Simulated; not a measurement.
# Quasiparticle gap of InSe (GaSe-type monolayer)

Aim: the quasiparticle gap of InSe (GaSe-type monolayer), starting from PBE.

Main program and level: unnamed code; PBE, then G0W0 on it, plane waves, PAW.

**Experimental background.**

- Gap 2.84 ± 0.05 eV: optical, A exciton (c-v at Gamma) from PL; photoluminescence; 300 K; monolayer (exfoliated monolayer) (“Indirect to direct gap crossover in two-dimensional InSe revealed by ARPES”, 2019, arxiv:1901.06943).

## Step 1: The structure

The cell holds 4 atoms: 2 In and 2 Se. Cell: a = 4.030 Å, b = 4.030 Å, c = 37.200 Å, α = 90.0°, β = 90.0°, γ = 120.0°. Vacuum lies along c.

The start is a generated structure, not a measured one. The Coulomb interaction is cut off across the vacuum.

## Step 2: Relaxation

A relaxation at this level of theory: leftover forces would pass straight into the levels.

This step: DFT, PBE, plane waves, PAW; PAW set soft_1.

input.yaml

```yaml
crystal:
  lattice:
    - [4.030106, 0.0, 0.0]
    - [-2.015053, 3.4901741759, 0.0]
    - [0.0, 0.0, 37.2]
  atoms:
    - { symbol: In, position: [0.3333333333, 0.6666666667, 0.538172043] }
    - { symbol: In, position: [0.3333333333, 0.6666666667, 0.461827957] }
    - { symbol: Se, position: [0.6666666667, 0.3333333333, 0.5669702688] }
    - { symbol: Se, position: [0.6666666667, 0.3333333333, 0.4330297312] }
  periodic: [true, true, false]
kpoints:
  mp_grid: { grid: [6, 6, 1] }
hamiltonian:
  xc: pbe
  pseudopotentials: { kind: paw, paw: { folder: soft_1 } }
scf:
  occupations: { method: fermi_dirac, width: 0.02 }
relax:
  f_tol: 0.01
  max_steps: 100
  cell: {}
output:
  write_density: true
  write_potential: true
  elf: true
  volumetric_format: npy
```

Command:

```sh
$ dft run input.yaml --threads 2 --pin off --max-ram 73728MiB --backend cuda --events-out ev --progress --plain --runs-dir out --devices 1 --max-vram 13GiB
```

Numbers of over 12 decimals in the logs are rounded to 6 here.

Output:

```text
GPUs: using 1 of 1 available (devices: 1).
Engine: dft, x86_64-unknown-linux-gnu
Pseudopotentials: kind: paw
Pseudopotential: In, paw, valence charge 13, recommended cutoff 420 eV (normal), soft_1/In.paw
Pseudopotential: Se, paw, valence charge 16, recommended cutoff 420 eV (normal), soft_1/Se.paw
Functional definition: PBE
  parameter kappa = 0.804
  parameter beta = 0.066725
  exchange = pbe_x(kappa = kappa, mu = beta*pi^2/3)
  correlation = pbe_c(beta = beta)
device memory: the entry about to start is reckoned to put 3.2 GiB on a device that reports 77.6 GiB free (of which the cap on the GPU budget leaves the run 13.0 GiB)
GPU FFT provider: cuFFT
GPU libraries: cuBLAS 13.8.2, cuFFT 12.4.0, cuSOLVER 12.3.4
Crystal: 4 atoms, lattice volume = 523.247 Å³
Basis set: ecut = 420 eV, 10301 PW (Γ), exchange–correlation on 54×54×500 points (8 copies of the dense FFT grid, shifted against one another)
Bands: 35, of which v1, the nominal top of the filled ones, is band 29 counted from 1 (28 counted from 0)
Symmetry: 12 space group operations
Space group: P-6m2 (ITA 187), of the structure as read, at distance tolerance 8.1e-5 Å
k-points: 7 of 36 (time reversal used)
Non-local potential: In, projectors of the file, l = 0: 2, l = 1: 2, l = 2: 2, l = 3: 1
Non-local potential: Se, projectors of the file, l = 0: 2, l = 1: 2, l = 2: 3, l = 3: 1
PAW form: soft (Blöchl's): semilocal exchange-correlation on the pseudo side does not see the compensation charge
PAW one-centre angular grid: In, 590 points (default); XC on 64 Gauss nodes
PAW one-centre angular grid: Se, 590 points (default); XC on 64 Gauss nodes
Initial density: superposition of atomic densities (neutral atoms: chi_scale 0, normalization atom)
Initial wavefunctions: pseudopotential atomic-orbital guess
GPU buffer pool allocated for 182250 grid points (all kernels)
GPU transforms: local potential and band sums: pruned to the plane-wave sphere, on 27×27×250
Functional: x = pbe(κ = 0.804, μ = 0.219515), c = pbe(β = 0.066725)
iter 1 solved again at ethr=3.01e-3 eV; its pass at ethr=3.10e-3 eV (dr2=1.75e0 eV) is discarded
SCF iter   1: F=—  HF=-22136.194041 eV  |F-HF|=—  |Δ(HF+E_count)|=         —  Δρ=1.44e-2  dr2=1.76e0  ethr=3.01e-3  ⟨swp⟩=1.0  Hψ=1809  notcnv=0
preconditioner: auto → Resta (q_TF=auto, 1.891 Å⁻¹)  ε∞=1.5  [insulator: Δε(μ)=1.200 eV  Ē_g=13.885 eV  σ=0.020 eV  W_gap=1.00  n_scr=64 (ndim 8)  ℏωp=10.0 eV  f_vac=0.761  D(μ)=0.00/eV (n_scr^D=0)  ε∞_Penn≈1.5  vacuum switching on, ρ_ref=1.4e-2 e/Å³]
SCF iter   2: F=—  HF=-22135.763943 eV  |F-HF|=—  |Δ(HF+E_count)|=   4.30e-1  Δρ=6.82e-3  dr2=3.10e-1  ethr=3.01e-3  ⟨swp⟩=5.0  Hψ=543  notcnv=0
SCF iter   3: F=—  HF=-22135.741885 eV  |F-HF|=—  |Δ(HF+E_count)|=   2.21e-2  Δρ=3.40e-3  dr2=1.16e-1  ethr=5.35e-4  ⟨swp⟩=4.7  Hψ=660  notcnv=0  defer=9
SCF iter   4: F=—  HF=-22135.726689 eV  |F-HF|=—  |Δ(HF+E_count)|=   1.52e-2  Δρ=1.20e-3  dr2=6.67e-3  ethr=2.01e-4  ⟨swp⟩=3.7  Hψ=370  notcnv=0  defer=9
SCF iter   5: F=—  HF=-22135.728654 eV  |F-HF|=—  |Δ(HF+E_count)|=   1.96e-3  Δρ=3.62e-4  dr2=6.16e-4  ethr=1.15e-5  ⟨swp⟩=2.7  Hψ=430  notcnv=0  defer=9
SCF iter   6: F=—  HF=-22135.728560 eV  |F-HF|=—  |Δ(HF+E_count)|=   9.32e-5  Δρ=1.29e-4  dr2=5.52e-5  ethr=1.06e-6  ⟨swp⟩=3.1  Hψ=461  notcnv=0  defer=9
SCF iter   7: F=—  HF=-22135.728809 eV  |F-HF|=—  |Δ(HF+E_count)|=   2.49e-4  Δρ=2.14e-5  dr2=4.16e-6  ethr=9.52e-8  ⟨swp⟩=3.0  Hψ=450  notcnv=0  defer=9
SCF iter   8: F=—  HF=-22135.728812 eV  |F-HF|=—  |Δ(HF+E_count)|=   2.71e-6  Δρ=7.02e-6  dr2=2.80e-7  ethr=7.17e-9  ⟨swp⟩=3.0  Hψ=441  notcnv=0  defer=9
SCF iter   9: F=-22135.728812 eV  HF=-22135.728812 eV  |F-HF|=2.57e-8  |Δ(HF+E_count)|=   2.23e-7  Δρ=1.38e-6  dr2=2.48e-8  ethr=1.72e-10  ⟨swp⟩=13.4  Hψ=2293  notcnv=0
SCF 1 converged in 9 iterations: F = -22135.728812 eV  dr2 = 2.48e-8
  greatest PAW one-centre occupation: 1.000 electrons in one spin orbital (limit 2), on the Se atom at site 2 (counted from 0), in its partial waves of l = 2
relax step   1: F+E_penalty+E_count = -22135.72881235 eV  Δ(F+E_penalty+E_count) = +0.000e0 eV  max|allowed force component| = 1.491e0 eV/Å  Δτ_max = 0.0000 Å  P = +5.689 N/m  Ω = 523.247 Å³  fix = [c, alpha, beta]  reactions: c +0.000 N/m  (9 SCF iters, dr2 threshold 1.00e-7 eV, accepted)
[...]
relax step   2: F+E_penalty+E_count = -22135.95835088 eV  Δ(F+E_penalty+E_count) = -2.295e-1 eV  max|allowed force component| = 1.600e0 eV/Å  Δτ_max = 0.1946 Å  P = -0.769 N/m  Ω = 530.855 Å³  energy of the carried Pulay correction = -1.988e-4 eV  fix = [c, alpha, beta]  reactions: c -0.000 N/m  (7 SCF iters, dr2 threshold 4.00e-7 eV, accepted)
[...]
relax step   3: F+E_penalty+E_count = -22136.09025843 eV  Δ(F+E_penalty+E_count) = -1.319e-1 eV  max|allowed force component| = 4.720e-2 eV/Å  Δτ_max = 0.0988 Å  P = +0.110 N/m  Ω = 535.514 Å³  energy of the carried Pulay correction = -3.182e-4 eV  fix = [c, alpha, beta]  reactions: c +0.000 N/m  (7 SCF iters, dr2 threshold 4.00e-7 eV, accepted)
[...]
relax step   4: F+E_penalty+E_count = -22136.09081979 eV  Δ(F+E_penalty+E_count) = -5.614e-4 eV  max|allowed force component| = 1.782e-2 eV/Å  Δτ_max = 0.0101 Å  P = +0.063 N/m  Ω = 536.866 Å³  energy of the carried Pulay correction = -3.525e-4 eV  fix = [c, alpha, beta]  reactions: c +0.000 N/m  (5 SCF iters, dr2 threshold 1.39e-7 eV, accepted)
[...]
relax step   5: F+E_penalty+E_count = -22136.09086162 eV  Δ(F+E_penalty+E_count) = -4.183e-5 eV  max|allowed force component| = 1.956e-4 eV/Å  Δτ_max = 0.0023 Å  P = +0.007 N/m  Ω = 537.620 Å³  energy of the carried Pulay correction = -3.715e-4 eV  fix = [c, alpha, beta]  reactions: c +0.000 N/m  (5 SCF iters, dr2 threshold 1.98e-8 eV, accepted)
[...]
relax step   6: F+E_penalty+E_count = -22136.09120268 eV  Δ(F+E_penalty+E_count) = -3.411e-4 eV  max|allowed force component| = 1.663e-4 eV/Å  Δτ_max = 0.0000 Å  P = +0.006 N/m  Ω = 537.620 Å³  fix = [c, alpha, beta]  reactions: c +0.000 N/m  stress off target by 5.80e-3 N/m on what of the cell is left free  SCF on the basis re-selected at this cell (its energy is not comparable with the rows above)  (8 SCF iters)
basis re-selected at this cell: Δ(F+E_penalty+E_count) = -3.411e-4 eV, ΔP = -0.001 N/m vs the last step (what re-selecting the basis moved, of the pressure what is left beyond the Pulay correction that the steps carried, after the strain that the cell walked since its last selection, with what the two solves' SCF thresholds leave and, on support functions, any second-order correction that the steps lacked; it is no measure of the basis error at this ecutwfc). The dense FFT grid was sized anew with the basis: this SCF ran on 30×30×250 points, the steps before it on 27×27×250, so part of this shift can come from that change (see relax.cell in the input reference). [rest of the remark cut]
SCF converged after 8 iterations
Free energy (F): -22136.091203 eV
Harris-Foulkes:  -22136.091203 eV  (|F-HF|=1.16e-9)
Internal energy: -22136.091203 eV  (E = F + TS)
E sigma→0 (E₀):  -22136.091203 eV
Fermi energy:    -5.218526 eV
--- Per-component energies (eV) ---
  E_band       = -1634.409251
  E_kinetic    = 655.847783
  E_local      = -149579.442574  (includes V_loc(G=0)·N_el)
  E_nonlocal   = -54.298983
  E_hartree    = 74316.224775
  E_xc         = -454.583806
  E_vxc        = -357.409376  (∫ρ·V_xc dr)
  E_paw        = -12679.308700  (= ΣΔE_a)
  E_vpaw       = -931.555006  (= ΣTr[D̂ρ^β])
  E_aug_tail   = -0.000464  (compensation charges beyond the density's cutoff)
  E_ewald      = 65659.470767
  E_smearing   = -0.000000  (= −TS)
  E_closure    = 0.000000  (closes the sum)
  Σ components = -22136.091203   (vs F -22136.091203, Δ=0.00e0)
--- Forces (eV/Å), atoms counted from 1 ---
  atom   1  In     0.00000000    -0.00000000    -0.00016631
  atom   2  In    -0.00000000    -0.00000000     0.00016631
  atom   3  Se     0.00000000     0.00000000     0.00007230
  atom   4  Se     0.00000000     0.00000000    -0.00007230
  max |Σ_I F_I| component: 9.76e-17 eV/Å
--- 2D stress c σ (N/m, compression-positive) ---
        0.005803       0.000000       0.000000
        0.000000       0.005803       0.000000
        0.000000       0.000000       0.000000
  P = ½ c Tr σ = 0.0058 N/m
--- Band table (eV; the first three rows and the last of 7) ---
  k-point 0: bands = [... 25 lower, -6.5273, -6.4548, -6.4548, -6.0023, -4.5364, -3.3183, -1.0598 (-1.0598°), -1.0598 (-1.0598°), ... 2 higher]
  k-point 1: bands = [... 25 lower, -7.3896, -6.8176, -6.7128, -5.9367, -3.6259, -2.6145, -1.7301, -0.8433 (-0.8433°), ... 2 higher]
  k-point 2: bands = [... 25 lower, -7.6217, -7.3054, -7.1535, -6.2954, -3.4873, -3.4839, -1.4714, -1.2385, ... 2 higher]
  k-point 6: bands = [... 25 lower, -8.6751, -7.6551, -7.2109, -7.0088, -3.3397, -2.9849, -1.9245, -0.8829, ... 2 higher]
  ° read free of the cell's end (the report's vacuum.weakly_bound_levels)
--- Relaxed structure (5 steps of the walk, 5 accepted, 1 SCFs on fresh bases) ---
  F+E_penalty+E_count = -22136.09120268 eV   max|allowed force component| = 1.663e-4 eV/Å   (the final SCF, on the basis selected at the relaxed cell)
  cell:  # Å, volume = 537.6198 Å³
    - [4.085082, 0.0, 0.0]
    - [-2.042541, 3.537785, 0.0]
    - [0.0, 0.0, 37.2]
  atoms:
    - { symbol: In, position: [0.333333, 0.666667, 0.537968] }
    - { symbol: In, position: [0.333333, 0.666667, 0.462032] }
    - { symbol: Se, position: [0.666667, 0.333333, 0.572218] }
    - { symbol: Se, position: [0.666667, 0.333333, 0.427782] }
```

Wall time 20 s (1 × NVIDIA H100 80GB HBM3 (shared by 6 runs) with 2 threads of AMD EPYC 7R13 (Zen 3), shared host); peak memory 1.1 GiB.

The steps of the relaxation:

```
step  energy less that of the first step (eV)  largest force component (eV/Å)  volume (Å³)
   1                                   0.0000                          1.4915       523.25
   2                                  -0.2295                          1.6001       530.85
   3                                  -0.3614                          0.0472       535.51
   4                                  -0.3620                          0.0178       536.87
   5                                  -0.3620                          0.0002       537.62
  6*                                  -0.3624                          0.0002       537.62
```

Relaxation steps marked * repeat the geometry before them on a plane-wave basis chosen anew for their cell, so energy and pressure can jump there.

The run keeps the 12 symmetry operations that it works with, so distortions that break them were not tested.

```
cell as run  before  after  change
      a (Å)   4.030  4.085  +1.4 %
      b (Å)   4.030  4.085  +1.4 %
```

The atoms that moved most (Å, along periodic axes as changes of fractional coordinates times the final cell, across vacuum about the mean position):

```
atom     dx     dy      dz  length
 Se4  0.000  0.000  -0.195   0.195
 Se3  0.000  0.000   0.195   0.195
 In2  0.000  0.000   0.008   0.008
 In1  0.000  0.000  -0.008   0.008
```

Final coordinates:

```xyz
4
Lattice="4.0851 0.0000 0.0000 -2.0425 3.5378 0.0000 0.0000 0.0000 37.2000" Properties=species:S:1:pos:R:3
In    0.0000    2.3585   20.0124
In    0.0000    2.3585   17.1876
Se    2.0425    1.1793   21.2865
Se    2.0425    1.1793   15.9135
```

## Step 3: The PBE band structure

The cheap functional maps the bands first; the places of the edges decide which points the dearer methods must see.

The cell differs from the one that the last finished run ended in (c 37.200 → 33.900 Å).

input.yaml

```yaml
crystal:
  lattice:
    - [4.0850824946, 0.0, 0.0]
    - [-2.0425412473, 3.5377852169, 0.0]
    - [0.0, 0.0, 33.9]
  atoms:
    - { symbol: In, position: [0.3333333333, 0.6666666667, 0.5416640231] }
    - { symbol: In, position: [0.3333333333, 0.6666666667, 0.4583359769] }
    - { symbol: Se, position: [0.6666666667, 0.3333333333, 0.5792476099] }
    - { symbol: Se, position: [0.6666666667, 0.3333333333, 0.4207523901] }
  periodic: [true, true, false]
kpoints:
  mp_grid: { grid: [6, 6, 1] }
  band_path:
    path:
      - [0, 0, 0]
      - [0.5, 0, 0]
      - [0.3333333333333, 0.3333333333333, 0]
      - [0, 0, 0]
    npoints: 10
hamiltonian:
  xc: pbe
  pseudopotentials: { kind: paw, paw: { folder: soft_1 } }
scf:
  occupations: { method: fermi_dirac, width: 0.02 }
  n_extra_bands: 5
output:
  eigenvalues: true
  forces: true
  stress: true
  write_density: true
  write_potential: true
  elf: true
  volumetric_format: npy
```

Output:

```text
[...]
GPUs: using 1 of 1 available (devices: 1).
[...]
GPU FFT provider: cuFFT
GPU libraries: cuBLAS 13.8.2, cuFFT 12.4.0, cuSOLVER 12.3.4
Crystal: 4 atoms, lattice volume = 489.928 Å³
Basis set: ecut = 420 eV, 9533 PW (Γ), exchange–correlation on 60×60×480 points (8 copies of the dense FFT grid, shifted against one another)
Bands: 34, of which v1, the nominal top of the filled ones, is band 29 counted from 1 (28 counted from 0)
Symmetry: 12 space group operations
[...]
k-points: 7 of 36 (time reversal used)
[...]
GPU buffer pool allocated for 216000 grid points (all kernels)
[...]
SCF iter   1: F=—  HF=-22136.565530 eV  |F-HF|=—  |Δ(HF+E_count)|=         —  Δρ=1.44e-2  dr2=2.02e0  ethr=3.10e-3  ⟨swp⟩=13.9  Hψ=1363  notcnv=0
[...]
SCF iter   9: F=-22136.091208 eV  HF=-22136.091208 eV  |F-HF|=2.46e-8  |Δ(HF+E_count)|=   3.88e-7  Δρ=2.64e-6  dr2=2.77e-8  ethr=1.72e-10  ⟨swp⟩=22.0  Hψ=2788  notcnv=0
SCF 1 converged in 9 iterations: F = -22136.091208 eV  dr2 = 2.77e-8
[...]
NSCF: frozen V_eff on 31 k-points
SCF converged after 9 iterations
Free energy (F): -22136.091208 eV
[...]
Internal energy: -22136.091208 eV  (E = F + TS)
E sigma→0 (E₀):  -22136.091208 eV
Fermi energy:    -5.218404 eV
[...]
--- Forces (eV/Å), atoms counted from 1 ---
  atom   1  In     0.00000000     0.00000000    -0.00014144
  atom   2  In     0.00000000     0.00000000     0.00014144
  atom   3  Se     0.00000000     0.00000000     0.00007755
  atom   4  Se     0.00000000     0.00000000    -0.00007755
  max |Σ_I F_I| component: 1.85e-17 eV/Å
--- 2D stress c σ (N/m, compression-positive) ---
        0.005791       0.000000       0.000000
        0.000000       0.005791       0.000000
        0.000000       0.000000       0.000000
  P = ½ c Tr σ = 0.0058 N/m
--- Band table (eV; the first three rows and the last of 7) ---
  k-point 0: bands = [... 25 lower, -6.5272, -6.4547, -6.4547, -6.0022, -4.5362, -3.3182, -1.0597, -1.0597, ... 1 higher]
  k-point 1: bands = [... 25 lower, -7.3895, -6.8174, -6.7127, -5.9365, -3.6258, -2.6144, -1.7300, -0.8431, ... 1 higher]
  k-point 2: bands = [... 25 lower, -7.6216, -7.3053, -7.1534, -6.2952, -3.4872, -3.4838, -1.4713, -1.2384, ... 1 higher]
  k-point 6: bands = [... 25 lower, -8.6750, -7.6549, -7.2108, -7.0087, -3.3396, -2.9848, -1.9243, -0.8828, ... 1 higher]
```

Wall time 14 s (1 × NVIDIA H100 80GB HBM3 (shared by 6 runs) with 2 threads); peak memory 1.2 GiB; 4.5 s of CPU time.

The column dr2 measures how far the density is from self-consistency, as an energy; F and HF (Harris–Foulkes) agree once it is small.

This step gave:

| Item | Value |
| --- | --- |
| filled bands | 29 |
| gap | 1.397 eV |
| valence top at | k = (0.150, 0.000, 0.000) |
| conduction bottom at | Γ |
| least direct gap | 1.466 eV |
| cell height | 33.9 Å |
| thickness between outer atoms | 5.373 Å |
| ionisation potential (top face) | 5.933 eV |
| electron affinity (top face) | 4.536 eV |

The gap is indirect, with the least direct gap 0.07 eV higher.

The electronic bands at the labelled points (eV, zero at the top of the highest nominally filled band):

```
  point  band 26  band 27  band 28  band 29  band 30  band 31  band 32  band 33
      Γ    -0.59    -0.52    -0.52    -0.07     1.40     2.61     4.87     4.87
halfway    -1.71    -1.14    -1.01    -0.10     2.55     2.83     4.66     4.76
      M    -1.58    -1.53    -1.41    -0.92     2.17     2.26     4.16     4.46
halfway    -2.20    -1.88    -1.35    -0.93     2.66     2.67     4.27     4.79
      K    -2.74    -1.72    -1.28    -1.08     2.59     2.95     4.01     5.05
halfway    -1.65    -1.64    -1.43    -0.15     2.84     3.26     4.22     5.05
      Γ    -0.59    -0.52    -0.52    -0.07     1.40     2.61     4.87     4.87
```

ELF in the ca plane at fractional y = 0.333, with atoms of Se within 0.2 Å of it. It is the smooth field of the valence electrons, not physical close to the nuclei.

Ten even steps from '0' (0.00) to '9' (0.87), each cell a mean:
```
00000000000000124688887632111122468888763100
00000000000000247899888752100013688889986310
00000000000001358998437863100014786359997521
00000000000001368997216763100014774138997521
00000000000001358998557863100014786469997420
00000000000000246899888752100013688889985310
00000000000000024678887532222222467887753100
00000000000000001234443222334322234443210000
00000000000000000000112222345432222110000000
00000000000000000001122222345432222110000000
00000000000000001234554322333322234554321000
```
Columns run along c (16.0 Å, from fractional 0.20 to 0.68 of the cell), rows up along a (4.1 Å). Atoms in or near the plane, at fractional coordinates: Se at (0.58, 0.67), Se at (0.42, 0.67).

Valence density in the ca plane at fractional y = 0.333, with atoms of Se within 0.2 Å of it. It is the smooth field of the valence electrons, not physical close to the nuclei.

Ten steps, logarithmic in the rise over the least value, from '0' (0 e/Å³) to '9' (43 e/Å³), each cell a mean:
```
00000000000000000001111000000000011110000000
00000000000000000012332100000000012321100000
00000000000000000024773100000000125873100000
00000000000000000126994100000000126984100000
00000000000000000014763100000000124763100000
00000000000000000012221100000000012221000000
00000000000000000000111000000000011110000000
00000000000000000000000000000000000000000000
00000000000000000000000000000000000000000000
00000000000000000000000000000000000000000000
00000000000000000000000000000000000000000000
```
Columns run along c (16.0 Å, from fractional 0.20 to 0.68 of the cell), rows up along a (4.1 Å). Atoms in or near the plane, at fractional coordinates: Se at (0.58, 0.67), Se at (0.42, 0.67).

(Continued in part 2 of 2.)

[Paths, hosts, dates, memory and timing lines, banners, echoed tables and standing remarks are left out of the program output.]

[Logs are printed without paths, hosts, clocks, repeated set-up lines and the standing remarks that a program may print on its own settings, such as how far it seeks lower states.]

[Runs of the session that timed out or met a known fault of the program may be left out.]

[Cells called generated may have been cut or substituted from an entry of the Crystallography Open Database or the Materials Project.]

[Hosts, paths, dates, database ids (printed as entryN), source tags and the programs' standing remarks are cut or masked in the printed files.]
